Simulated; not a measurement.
# V_Sn (−1) in a 72-atom cell of SnO2 (P4_2/mnm), part 3 of 3

How does the lattice of SnO2 (P4_2/mnm) respond to V_Sn at charge −1, and which states lie at the filling edge? The model is a cell of 72 host atoms with 1 Sn taken out.

Plane-wave PAW DFT, PBEsol; relaxation and single points of a defect supercell at fixed charge in a uniform background.

So far. Step 2 (Relaxation, PBEsol): After 80 cycles the residual stands at 0.0057, against 0.0016 at cycle 41 and a least value of 1.6e-4. The cap of 80 cycles in the input ended the loop.

## (4) Single point on the relaxed structure

Level of this step: plane-wave PAW DFT, PBEsol; single point of a charged defect supercell on the structure relaxed with PBEsol; PAW set soft_1.

The relaxed structure is kept and the sampling changed to a 2×2×2 shifted mesh. This run also reports how far each state near the gap is spread, and the spin density at the nuclei.

The sampling is now a 2×2×2 shifted mesh.

qm1_M3.point/input.yaml reads:

```yaml
crystal:
  checkpoint: "../qm1_M3.relax_smeared.run"
  host: checkpoint
total_charge: -1
basis:
  ecutwfc: 420
  xc_grid: 2
hamiltonian:
  xc: pbesol
  pseudopotentials: { kind: paw, paw: { folder: soft_1 }, xc_functional: pbe }
kpoints:
  mp_grid: { grid: [2, 2, 2], shift: [0.5, 0.5, 0.5] }
magnetization:
  spin_polarized: true
  initial_magnetization: 3
  spin_locking: { lock_magnetization: hard }
scf:
  occupations: { method: fermi_dirac, width: 0.01 }
  max_iter: 80
output:
  forces: true
  eigenvalues: true
  charged_corrections:
    epsilon: [4.6, 4.6, 4.91]
    static_epsilon: [13.48, 13.48, 10.41]
    defect_position: [0.5, 0.5, 0.666667]
  eigenstates: { localisation: true }
  populations: true
  efg: {}
checkpoint:
  read: "../qm1_M3.relax_smeared.run"
  write: "../qm1_M3.point.run"
  compress: false
  write_wavefunctions: false
  write_every: 100000
```

Started as:

```sh
$ dft run input.yaml --threads 4 --pin off --max-ram 15073MiB --backend cpu --events-out ev --progress --plain --runs-dir out
```

Numbers of over 12 decimals in the logs are rounded to 6 here.

What it wrote:

```text
[...]
crystal.checkpoint: the structure is that of <dir>, a `relax` run, at its step 10: its result, under pbesol at a charge of -1 e; 71 atoms read, 0 with a starting moment; crystal.structure_sha256 for this input is
Sn: output.efg is read without spin–orbit coupling, which moves field gradients at and beside such atoms by some per cent and up to a factor of two; PAW files take it under magnetization.noncollinear and magnetization.spin_orbit
[...]
Crystal: 71 atoms, lattice volume = 876.309 Å³
Basis set: ecut = 420 eV, 17113 PW (Γ), exchange–correlation on 128×128×144 points (8 copies of the dense FFT grid, shifted against one another)
Bands: 378, of which v1, the nominal top of the filled ones, is band 306 counted from 1 (305 counted from 0)
Symmetry: 1 space group operations
[...]
k-points: 4 of 8 (time reversal used)
[...]
Stability of the state it starts from, as read at its close in the collinear treatment: not read negative (Ritz values of 1 − χ₀K, real part plus size of imaginary part, from 1.0 to 1.1, by its mixing steps under no symmetry); [...]
Starting moments: Σ|m| = 3 μB on 71 of 71 sites; this step starts from the density that it was given
[...]
iter 1 solved again at ethr=9.36e-6 eV; its pass at ethr=3.10e-3 eV (dr2=5.72e-2 eV) is discarded
[...]
SCF iter  17: F=-163747.663104 eV  HF=-163747.663104 eV  |F-HF|=1.19e-8  |Δ(HF+E_count)|=  4.07e-10  Δρ=1.19e-6 (↑5.78e-7 ↓1.19e-6)  dr2=2.06e-8  dr2_m=2.60e-9  M=3.000 μB ∫|m|=3.265 μB  ethr=1.35e-11  ⟨swp⟩=3.0  Hψ=5199  notcnv=0
SCF 1 converged in 17 iterations: F = -163747.663104 eV  dr2 = 2.06e-8
[...]
SCF converged after 17 iterations
[...]
Magnetization: 3.0000 μB (307.0000 up, 304.0000 down)
Absolute magnetization: 3.2697 μB (∫|ρ↑−ρ↓|, with the PAW one-centre terms)
[...]
Per-site moments (μB) at R_I (Å): [(-0.000718981, 0.848042), (-0.000120225, 0.851947), (0.00476666, 0.853242), [... 68 left out ...]
Free energy (F): -163747.663104 eV
[...]
Internal energy: -163747.661168 eV  (E = F + TS)
E sigma→0 (E₀):  -163747.662136 eV
Entropy (-TS):   -0.001936 eV (-0.027 meV/atom)
Fermi energy:    8.579014 (↑ 9.589132, ↓ 8.579014) eV
[...]
--- Forces (eV/Å), atoms counted from 1 ---
  atom   1  Sn    -0.01321819    -0.01239576     0.00604794
  atom   2  Sn    -0.00011187     0.00450155     0.02194210
  [... 15 atoms left out ...]
  atom  18  O     -0.02341384    -0.02196580    -0.02647772
  [... 9 atoms left out ...]
  atom  28  O     -0.01421017    -0.00015442    -0.01073354
  [... 5 atoms left out ...]
  atom  34  O      0.01144966    -0.00938535    -0.00537272
  [... 1 atom left out ...]
  atom  36  O      0.00017601    -0.00679267     0.01322316
  [... 10 atoms left out ...]
  atom  47  O     -0.00250174    -0.01151333    -0.00907938
  [... 5 atoms left out ...]
  atom  53  O     -0.00437026     0.01964430    -0.00150147
  atom  54  O     -0.00432061    -0.00032095     0.01151009
  [... 1 atom left out ...]
  atom  56  Sn     0.01416966    -0.00403552     0.05102408
  [... 5 atoms left out ...]
  atom  62  Sn     0.00773466     0.00794404     0.04579576
  [... 5 atoms left out ...]
  atom  68  O      0.00874403     0.00906424     0.03253724
  [... 3 atoms left out ...]
  max |Σ_I F_I| component: 3.44e-5 eV/Å
--- PAW observables at the nuclei: V_zz in 10²¹ V/m², potentials from the cell's mean, atoms counted from 1 ---
  [... 34 lines on atoms farther from the defect left out ...]
  atom  18  O  V_zz =    -6.587973   η = 0.4961   by run symmetry: allowed
            electrostatic potential = -625.760706 V   contact ρ = 2152.023405 e/Å³   contact ρ_s (e/Å³): all electrons +0.075821, valence +0.746138
  [... 18 lines on atoms farther from the defect left out ...]
  atom  28  O  V_zz =    -7.206164   η = 0.5591   by run symmetry: allowed
[...]
atom  34  O  V_zz =    -7.174365   η = 0.6399   by run symmetry: allowed
[...]
atom  36  O  V_zz =   -10.814848   η = 0.1416   by run symmetry: allowed
[...]
atom  47  O  V_zz =    -7.299745   η = 0.5412   by run symmetry: allowed
[...]
atom  53  O  V_zz =    -7.481192   η = 0.5280   by run symmetry: allowed
[...]
atom  54  O  V_zz =   -10.821163   η = 0.1391   by run symmetry: allowed
[...]
atom  56  Sn V_zz =    +4.299583   η = 0.6860   by run symmetry: allowed
[...]
atom  62  Sn V_zz =    +4.059628   η = 0.8210   by run symmetry: allowed
[...]
atom  68  O  V_zz =    -3.987145   η = 0.8722   by run symmetry: allowed
[...]
F Makov-Payne    = n/a  (the rows are of the electrons' constant alone; dft place-levels tells what screens the charge)
[...]
--- Band table (eV; the first three rows and the last of 8) ---
[...]
[... further k-points left out ...]
--- Löwdin populations: 71 sites ---
  site symbol       q [e]    m [muB]
     0     Sn     12.2948    -0.0032
     1     Sn     12.2969    -0.0010
  [... 15 atoms left out ...]
    17      O      6.5759     0.4813
  [... 9 atoms left out ...]
    27      O      6.6413     0.4308
  [... 5 atoms left out ...]
    33      O      6.6493     0.4109
  [... 1 atom left out ...]
    35      O      6.7957     0.0043
  [... 10 atoms left out ...]
    46      O      6.6414     0.4309
  [... 5 atoms left out ...]
    52      O      6.6442     0.4237
    53      O      6.7958     0.0042
  [... 1 atom left out ...]
    55     Sn     12.2844    -0.0205
  [... 5 atoms left out ...]
    61     Sn     12.2841    -0.0209
  [... 5 atoms left out ...]
    67      O      6.6488     0.3525
  [... 3 atoms left out ...]
  spilling = 0.004950 (of n_electrons = 611.000000)
```

Wall time 4.4 min (4 threads of Arm Neoverse V2, shared host); peak memory 6.1 GiB.

Under PBEsol at a 2×2×2 shifted mesh the largest force component on this structure is 0.05 eV/Å.

States next to the filling edge at the first k-point, on the run's own zero (eigenstates.tsv). The participation number counts the atoms that a state is spread over, of 71; bands count from 0.

```
spin  band  energy (eV)  occupation  participation  largest share on  share
down   298        8.252        1.00           19.0               O18   0.13
down   299        8.359        1.00           11.0               O68   0.25
down   300        8.375        1.00           11.5               O53   0.16
down   301        8.402        1.00           10.6               O47   0.17
down   302        8.469        1.00           10.7               O34   0.18
down   303        8.521        1.00           11.9               O34   0.14
down   304        8.633        0.00            9.5               O47   0.17
down   305        8.696        0.00            9.4               O18   0.19
down   306        8.764        0.00           10.9               O68   0.17
down   307       10.831        0.00           68.6               O68   0.02
down   308       12.194        0.00           48.4              Sn20   0.04
  up   301        8.046        1.00           18.1               O68   0.19
  up   302        8.056        1.00           31.5               O34   0.07
  up   303        8.080        1.00           15.3               O28   0.16
  up   304        8.140        1.00           18.3               O53   0.15
  up   305        8.156        1.00           17.1               O18   0.16
  up   306        8.398        1.00           46.3               O28   0.04
  up   307       10.780        0.00           68.7               O68   0.02
  up   308       12.146        0.00           48.4              Sn20   0.04
  up   309       12.327        0.00           52.5              Sn14   0.04
  up   310       12.452        0.00           57.6              Sn67   0.04
  up   311       12.883        0.00           57.8              Sn55   0.03
```

Under PBEsol at the first k-point of a 2×2×2 shifted mesh, the highest filled state is spin down, spread over 12 of 71 atoms, and the lowest empty one, 0.11 eV above it, is spin down, spread over 9 of 71 atoms.

Valence electrons by atom (Löwdin), nearest atoms first, with the excess over far atoms of the same element, which can also hold differences between inequivalent host sites (the log counts sites from 0):

```
atom  distance from the centre (Å)  electrons  excess
 O18                          2.04      6.576  -0.221
 O68                          2.06      6.649  -0.148
 O34                          2.18      6.649  -0.147
 O53                          2.19      6.644  -0.152
 O47                          2.19      6.641  -0.155
 O28                          2.19      6.641  -0.155
Sn56                          3.17     12.284  -0.010
Sn62                          3.19     12.284  -0.010
```

The largest moments in the atoms' spheres: O18 0.41, O28 0.37, O47 0.37, O53 0.36, O34 0.35, O68 0.30 μB.

Contact couplings A = (2/3) μ0 ge μB gN μN ρs / (2S h), for each element's most abundant magnetic isotope:

```
atom  isotope  distance from the centre (Å)  contact spin density (e/Å³)  A (MHz)
Sn62    119Sn                          3.19                        -1.64    135.9
Sn56    119Sn                          3.17                        -1.60    132.5
 Sn7    119Sn                          3.70                        -1.05     86.9
Sn13    119Sn                          3.70                        -1.05     86.9
Sn67    119Sn                          3.70                       -0.877     72.6
Sn61    119Sn                          3.70                       -0.873     72.3
Sn43    119Sn                          3.73                       -0.863     71.5
Sn25    119Sn                          3.73                       -0.863     71.4
Sn49    119Sn                          3.72                       -0.855     70.8
Sn31    119Sn                          3.73                       -0.836     69.2
```

## (5) What came out

```
charge                                                                 : −1
total moment                                                           : 3.00 μB, locked in the input
energy gained in the first finished relaxation of this state as set up : 1.64 eV, from the randomly displaced start
largest displacement from the ideal sites                              : 0.17 Å
atoms nearest to the centre                                            : O 2.04, O 2.06, O 2.18, O 2.19, O 2.19, O 2.19 Å
highest filled state at the first k-point                              : spin down, spread over 12 of 71 atoms
lowest empty state at the first k-point                                : 0.11 eV above it, spin down, spread over 9 of 71 atoms
largest moment in an atom's sphere                                     : 0.41 μB on O18
largest contact hyperfine coupling                                     : 136 MHz (119Sn, Sn62)
```

At charge −1 the cell relaxes by 1.64 eV from its start (a figure that depends in part on that start) in its first finished relaxation; after the last one (PBEsol) atoms stand up to 0.17 Å from the ideal sites; at the first k-point the highest filled state is spread over 12 of 71 atoms and the lowest empty one lies 0.11 eV above it. The energy fell by 1.642 eV from the randomly displaced start; against the sites as typed, O53 ends farthest off, by 0.17 Å, once the mean shift is taken out. Fixed occupations did not converge here, and a width of 0.01 eV did. Limits: PBEsol makes the gap too small and tends to spread out bound carriers; spin–orbit coupling, which can matter with heavy atoms, is left out.

[Logs are printed without paths, hosts, clocks, repeated set-up lines and the standing remarks that a program may print on its own settings, such as how far it seeks lower states.]

[Hosts, paths, dates, database ids (printed as entryN), source tags and the programs' standing remarks are cut or masked in the printed files.]

[A defect's name tells the site on which it was built; relaxed atoms can leave that site.]

[For some hosts the program warned that the k-mesh of the response run may be too coarse for force constants and the static dielectric constant; such warnings are not shown here.]
